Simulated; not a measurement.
# The substitutional impurity P_S in ZnS (F-43m) at charge −1, part 2 of 2

One charge state (−1) of a substitutional impurity in ZnS (F-43m), run in a cell of 54 host atoms with 1 S taken out and 1 P put in.

Plane-wave PAW DFT, r2SCAN; relaxation and single points of a defect supercell at fixed charge in a uniform background.

So far: Starting point; Relaxation, r2SCAN.

**3. Single point**

Level of this step: plane-wave PAW DFT, r2SCAN; single point of a charged defect supercell on the structure relaxed with r2SCAN; PAW set soft_1.

Defect states can disperse in a cell of this size, so the energy is taken again at a 2×2×2 shifted mesh, on the relaxed structure. This run also reports how far each state near the gap is spread.

The sampling is now a 2×2×2 shifted mesh.

qm1.point/input.yaml reads:

```yaml
crystal:
  checkpoint: "../qm1.relax.run"
  host: checkpoint
total_charge: -1
basis:
  ecutwfc: 500
  xc_grid: 2
hamiltonian:
  xc: r2scan
  pseudopotentials: { kind: paw, paw: { folder: soft_1 } }
kpoints:
  mp_grid: { grid: [2, 2, 2], shift: [0.5, 0.5, 0.5] }
scf:
  occupations: { method: fermi_dirac, width: 0.01 }
  max_iter: 60
output:
  forces: true
  eigenvalues: true
  charged_corrections:
    epsilon: 6.09
    static_epsilon: 9.21
    defect_position: [0.25, 0.583333, 0.583333]
  eigenstates: { localisation: true }
  populations: true
  band_densities: [{ bands: [v1, v1] }, { bands: [c1, c1] }]
  write_density: true
  write_potential: true
  volumetric_format: npy
  elf: true
checkpoint:
  read: "../qm1.relax.run"
  write: "../qm1.point.run"
  compress: false
  write_wavefunctions: false
  write_every: 100000
```

On the command line:

```console
dft run input.yaml --threads 4 --pin off --max-ram 15073MiB --backend cpu --events-out ev --progress --plain --runs-dir out
```

Numbers of over 12 decimals in the logs are rounded to 6 here.

The program printed:

```text
[...]
crystal.checkpoint: the structure is that of <dir>, a `relax` run, at its step 4: its result, under r2scan at a charge of -1 e; 54 atoms read, 0 with a starting moment; crystal.structure_sha256 for this input is
[...]
Crystal: 54 atoms, lattice volume = 1057.178 Å³
Basis set: ecut = 500 eV, 26813 PW (Γ), exchange–correlation on 180×180×180 points (8 copies of the dense FFT grid, shifted against one another)
Bands: 297, of which v1, the nominal top of the filled ones, is band 243 counted from 1 (242 counted from 0)
Symmetry: 1 space group operations
[...]
k-points: 4 of 8 (time reversal used)
[...]
Stability of the state it starts from, as read at its close in the unpolarized treatment: not read negative (Ritz values of 1 − χ₀K, real part plus size of imaginary part, from 1.0 to 1.8, by its mixing steps under no symmetry)
[...]
SCF iter   8: F=-114147.961349 eV  HF=-114147.961349 eV  |F-HF|=1.07e-8  |Δ(HF+E_count)|=   1.78e-7  Δρ=2.57e-6  dr2=4.42e-8  dr2_τ=2.13e-9  ethr=2.06e-11  ⟨swp⟩=21.5  Hψ=14051  notcnv=0
SCF 1 converged in 8 iterations: F = -114147.961349 eV  dr2 = 4.42e-8
[...]
SCF converged after 8 iterations
Free energy (F): -114147.961349 eV
[...]
Internal energy: -114147.961349 eV  (E = F + TS)
E sigma→0 (E₀):  -114147.961349 eV
Fermi energy:    7.373877 eV
[...]
--- Forces (eV/Å), atoms counted from 1 ---
  atom   1  Zn     0.02644625     0.02279923     0.01965552
  atom   2  S     -0.03006605    -0.02122814    -0.02366675
  [... 1 atom left out ...]
  atom   4  S     -0.02785340    -0.01710756    -0.02155906
  [... 3 atoms left out ...]
  atom   8  S     -0.02888967    -0.02060388    -0.02572125
  [... 1 atom left out ...]
  atom  10  P      0.01146222     0.01274364     0.01166696
  [... 1 atom left out ...]
  atom  12  S     -0.03497596    -0.02986292    -0.01093955
  [... 4 atoms left out ...]
  atom  17  Zn     0.04879818     0.00862328     0.00657585
  [... 4 atoms left out ...]
  atom  22  S     -0.00643050    -0.03235970    -0.04815529
  [... 5 atoms left out ...]
  atom  28  S     -0.01223247    -0.02874317    -0.03090096
  atom  29  Zn     0.00292384     0.04716610     0.00718269
  [... 3 atoms left out ...]
  atom  33  Zn     0.01124138     0.00258157     0.04554781
  [... 1 atom left out ...]
  atom  35  Zn     0.04008106     0.03589893     0.03158830
  [... 19 atoms left out ...]
  max |Σ_I F_I| component: 3.71e-4 eV/Å
--- Charged-cell corrections in eV (Makov–Payne, q = -1.000 e, ε = 6.090 of the electrons, 9.210 with the ions) ---
[...]
E_corr1          = +0.335193  (monopole, q²α_M/2εL)
  F Makov-Payne    = n/a  (the rows are of the electrons' constant alone; dft place-levels tells what screens the charge)
[...]
--- Band table (eV) ---
[...]
[... further k-points left out ...]
--- Löwdin populations: 54 sites ---
  site symbol       q [e]
     0     Zn     10.6797
     1      S      7.1452
  [... 1 atom left out ...]
     3      S      7.1448
  [... 3 atoms left out ...]
     7      S      7.1447
  [... 1 atom left out ...]
     9      P      6.5730
  [... 1 atom left out ...]
    11      S      7.1449
  [... 4 atoms left out ...]
    16     Zn     10.7009
  [... 4 atoms left out ...]
    21      S      7.1455
  [... 5 atoms left out ...]
    27      S      7.1450
    28     Zn     10.7010
  [... 3 atoms left out ...]
    32     Zn     10.7008
  [... 1 atom left out ...]
    34     Zn     10.7033
  [... 19 atoms left out ...]
  spilling = 0.010770 (of n_electrons = 486.000000)
--- Band densities, each state counted as filled ---
  window                                       electrons  max residual (eV)  cut levels
  bands: [v1, v1]                               2.000000             2.5e-9           1
  bands: [c1, c1]                               2.000000             2.8e-4           0
```

Elapsed: 3.7 min, on 4 threads of Arm Neoverse V1, shared host; peak memory 7.1 GiB.

In the SCF lines HF is the Harris–Foulkes energy and dr2 the Hartree energy of the density residual, in eV; the loop may stop once dr2 is under the threshold and the program's other checks hold. Hψ counts applications of the Hamiltonian.

Under r2SCAN at a 2×2×2 shifted mesh the largest force component on this structure is 0.05 eV/Å.

States next to the filling edge at the first k-point, on the run's own zero (eigenstates.tsv). The participation number counts the atoms that a state is spread over, of 54; bands count from 0.

| spin | band | energy (eV) | occupation | participation | largest share on | share |
| --- | --- | --- | --- | --- | --- | --- |
| both | 237 | 5.006 | 2.00 | 33.8 | S38 | 0.06 |
| both | 238 | 5.298 | 2.00 | 34.0 | P10 | 0.05 |
| both | 239 | 5.298 | 2.00 | 34.0 | P10 | 0.05 |
| both | 240 | 5.660 | 2.00 | 6.7 | P10 | 0.33 |
| both | 241 | 5.989 | 2.00 | 8.6 | P10 | 0.28 |
| both | 242 | 5.989 | 2.00 | 8.6 | P10 | 0.28 |
| both | 243 | 8.752 | 0.00 | 51.0 | Zn1 | 0.03 |
| both | 244 | 9.434 | 0.00 | 48.8 | Zn1 | 0.03 |
| both | 245 | 9.629 | 0.00 | 44.0 | Zn45 | 0.04 |
| both | 246 | 9.770 | 0.00 | 50.4 | Zn21 | 0.03 |
| both | 247 | 9.770 | 0.00 | 50.5 | Zn25 | 0.03 |

Under r2SCAN at the first k-point of a 2×2×2 shifted mesh, the highest filled state is spread over 9 of 54 atoms, and the lowest empty one, 2.76 eV above it, is spread over 51 of 54 atoms.

Löwdin populations of the atoms near the centre, and their excess over far atoms of the same element, which can also hold differences between inequivalent host sites (the log counts sites from 0):

| atom | distance from the centre (Å) | electrons | excess |
| --- | --- | --- | --- |
| P10 | 0.01 | 6.573 | - |
| Zn35 | 2.24 | 10.703 | 0.025 |
| Zn29 | 2.26 | 10.701 | 0.023 |
| Zn33 | 2.26 | 10.701 | 0.023 |
| Zn17 | 2.26 | 10.701 | 0.023 |
| S12 | 3.82 | 7.145 | -0.001 |
| S28 | 3.82 | 7.145 | 0.000 |
| S4 | 3.82 | 7.145 | -0.001 |

Smooth density of the highest filled band in the ac plane at fractional y = 0.583, through the centre, with atoms of S and P within 0.45 Å of it.

Ten steps, logarithmic in the rise over the least value, from '_' (0.00 Å⁻³) to '@' (0.11 Å⁻³), each cell a mean:
```
________..::==++==::..________::----::________..::==**####++::..
--..________..::::....________..::::..__..______..::==**++::--==
++--..______..--====--..____________..::--::________....::++####
**--..______..--==++==--..__________..::--::..__________--++####
==::__......__..::----::..____________........__________..--==++
::::--======--::__________________________________________......
--==++**####**++--..__________....______________....__________..
--++**##%%@@%%##++--..::____..::--::..______......::--::......__
..==++##%%@@@@%%**++--::____..--++==::..::......::--====::::--..
....==++##%%%%##==****++--..__::==++::::==--::....--==++==..====
--....--==++****##%%@@##++--..__::--::::++==--......::==--..==++
--::____::--==**%%@@@@%%##==::____......--==--::____........::==
::..______..--++##%%@@%%##++--..________..::::..______________..
____________..--++**####**++::__________________________________
________........::==++++++==....::::..________________..________
________::--==--::..--====--..==++++==::____________::::::..____
________..--==++==--..__..__::++####**--..__________::----::____
____________::::----::..____::==**##++::==--::______..::::__....
::..______..::--==--..______..::----::**##**==::__________..----
::..________::==++++==..____________--**####++--..________..::--
....________..::--====::..__________..==++++++--..__________....
______________....::::::..____________..::----::........________
________..::::::........________________........::--====--..____
________..--====--..__________..::..________....::==****++==..__
```
Columns run along a (11.4 Å), rows up along c (11.4 Å). Atoms in or near the plane, at fractional coordinates: S at (0.25, 0.25), P at (0.25, 0.58), S at (0.25, 0.92), S at (0.58, 0.25), S at (0.58, 0.58), S at (0.58, 0.92), S at (0.92, 0.25), S at (0.91, 0.58), S at (0.91, 0.92).

Smooth density of the lowest empty band in the ac plane at fractional y = 0.583, through the centre, with atoms of S and P within 0.45 Å of it.

Values in units of 1e-3 Å⁻³, 13 rows by 16 columns, each cell a mean:
```
1.2 1.4 1.2 3.7 2.5 0.7 1.3 0.9 5.4 4.5 2.0 0.9 0.7 2.5 3.9 2.5
1.1 0.4 0.6 4.2 3.8 1.4 0.6 0.5 2.9 6.0 4.2 0.4 0.8 1.1 3.2 4.5
0.7 0.4 0.3 0.3 0.8 1.1 1.2 1.0 0.6 0.9 1.5 1.2 1.1 0.9 0.8 1.0
0.9 0.6 0.4 0.4 0.6 1.2 2.0 1.3 0.6 0.7 1.6 2.3 1.8 0.8 0.6 1.0
0.6 0.5 0.6 1.0 1.3 0.7 1.0 0.9 2.4 1.8 0.9 1.0 1.0 1.6 2.5 1.6
0.8 0.4 0.7 1.3 0.9 1.0 0.4 0.3 3.8 4.0 2.7 0.4 0.3 1.9 4.4 4.1
1.0 0.7 0.6 0.7 0.8 0.6 0.4 0.3 0.6 1.9 1.3 0.7 0.6 0.5 1.4 1.8
2.6 2.2 0.8 0.3 0.4 0.5 0.7 0.4 0.3 0.8 1.8 2.3 1.5 0.7 0.7 1.7
2.3 2.4 1.1 2.0 1.1 0.8 1.0 0.7 2.3 1.7 1.5 2.4 1.6 1.7 2.3 1.2
0.9 1.2 1.0 4.5 3.5 1.2 0.9 0.7 3.7 3.6 2.5 1.0 0.9 2.8 5.3 3.7
1.2 0.6 0.5 2.2 3.0 1.3 0.7 0.9 1.1 2.7 3.0 0.5 0.5 0.9 3.7 3.8
1.7 1.5 0.7 0.3 0.5 1.3 1.8 1.2 0.8 0.7 0.7 0.6 0.5 0.4 0.6 1.2
2.4 2.2 0.8 0.8 0.5 1.2 2.3 1.3 0.9 0.7 1.0 0.9 0.6 0.9 0.9 1.5
```
Columns run along a (11.4 Å), rows up along c (11.4 Å). Atoms in or near the plane, at fractional coordinates: S at (0.25, 0.25), P at (0.25, 0.58), S at (0.25, 0.92), S at (0.58, 0.25), S at (0.58, 0.58), S at (0.58, 0.92), S at (0.92, 0.25), S at (0.91, 0.58), S at (0.91, 0.92).

ELF in the ac plane at fractional y = 0.583, through the centre, with atoms of S and P within 0.45 Å of it. It is the smooth field of the valence electrons, not physical close to the nuclei.

Ten even steps from '_' (0.02) to '@' (0.87), each cell a mean:
```
--....::##@@%%**%%@@**::....--%%@@##**@@%%==......++@@@@**##@@##
##--..::**@@##....**@@**::..--##@@++__::%%@@++....==@@@@::__==@@
@@**::__::##%%**::==%%%%++....==%%%%==::++@@##--..::**%%##----##
@@**::____::**%%@@@@@@%%**::____==##@@@@@@@@%%==..__..++%%@@@@@@
##==::______..--**######==..______::++##%%##**--______..--**####
....................::::....________....::::::..__________......
......--++++++++--::........::==++++--::..........--++++==--....
......--##%%%%%%%%++::......--%%@@@@%%##--........++%%@@@@%%**::
--....--##@@##==##@@**::....--%%@@##**%%%%==......++@@@@**##@@##
##--..--##@@**____++@@##--..::##@@++__::%%@@++::..==@@@@::__==@@
@@**::..==####--..::##%%**::..--%%%%==::++@@%%==..::**%%##----##
@@**::__..--**%%%%%%@@%%**::____--##@@@@@@@@%%++..__..++%%@@@@@@
##++::______::++##%%%%##++::______::++######**--..____..--**####
::::..________..::--::--::::________....::::::..__________..::::
........--++==--::..........::--====--::..........--++++==--....
......::**%%%%%%##==........--##%%%%%%**--........++%%@@%%%%**::
--....::##@@%%**%%@@**::....--%%@@####@@%%==......++@@@@**##@@##
%%--..::**@@##....**@@##::..--##@@++__::%%@@++::..==@@@@--__==@@
@@**::..--##%%++::--%%%%++....==%%%%==..++@@%%==....**%%##--::##
@@##--____--**%%@@@@@@%%**::____==##@@@@@@@@%%++..__..++%%@@@@@@
##++::______..==**##%%##==..______::++##%%##**--..______--**####
::::..________....::::::....________..::::::::....______....::::
......::==++++==::..........::==++++--::..........--++++++--....
......::**%%@@%%##==........--##@@%%%%**--........++%%@@@@%%++::
```
Columns run along a (11.4 Å), rows up along c (11.4 Å). Atoms in or near the plane, at fractional coordinates: S at (0.25, 0.25), P at (0.25, 0.58), S at (0.25, 0.92), S at (0.58, 0.25), S at (0.58, 0.58), S at (0.58, 0.92), S at (0.92, 0.25), S at (0.91, 0.58), S at (0.91, 0.92).

From the caveats of place-levels on the r2SCAN run of this state at a 2×2×2 shifted mesh, each cut to its opening words:

- charge −1: it parts from the run at its places by a charge that spreads by about 1.8 Å along one vector (1.6 Å or more is wide), by its potential at epsilon 6.09, taken [...]
- charge −1: its alignment with the host at atomic sites is doubtful: the mean over the far sites moves by +0.0616 eV from their farther parts to their nearer, more than [...]

**4. Outcome**

- charge: −1
- total moment: none, the run has no spin polarisation
- energy gained in the first finished relaxation of this state as set up: 0.67 eV, from the randomly displaced start
- largest displacement from the ideal sites: 0.09 Å
- neighbours of P10: Zn 2.25, Zn 2.26, Zn 2.26, Zn 2.26, S 3.81, S 3.81, S 3.81, S 3.83, S 3.83, S 3.83, S 3.83, S 3.83, S 3.83, S 3.83 Å
- move of P10 off its site: 0.01 Å
- highest filled state at the first k-point: spread over 9 of 54 atoms
- lowest empty state at the first k-point: 2.76 eV above it, spread over 51 of 54 atoms

What this shows: At charge −1 the cell relaxes by 0.67 eV from its start (a figure that depends in part on that start) in its first finished relaxation; after the last one (r2SCAN) atoms stand up to 0.09 Å from the ideal sites; at the first k-point the highest filled state is spread over 9 of 54 atoms and the lowest empty one lies 2.76 eV above it. place-levels (r2SCAN) holds charge −1 at 0 μB, and puts (0/−1) at 0.50 eV above the valence top, with a gap of 2.70 eV. The energy fell by 0.670 eV from the randomly displaced start; against the sites as typed, Zn35 ends farthest off, by 0.09 Å, once the mean shift is taken out. Against a neutral run at the same places, place-levels reads the difference in charge as wide (1.76 Å where it is widest against the cell, wide from 1.62 Å); the carrier so read can be that of either run. Limits: r2SCAN makes the gap too small and tends to spread out bound carriers.

[Logs are printed without paths, hosts, clocks, repeated set-up lines and the standing remarks that a program may print on its own settings, such as how far it seeks lower states.]

[Hosts, paths, dates, database ids (printed as entryN), source tags and the programs' standing remarks are cut or masked in the printed files.]

[A defect's name tells the site on which it was built; relaxed atoms can leave that site.]

[For some hosts the program warned that the k-mesh of the response run may be too coarse for force constants and the static dielectric constant; such warnings are not shown here.]
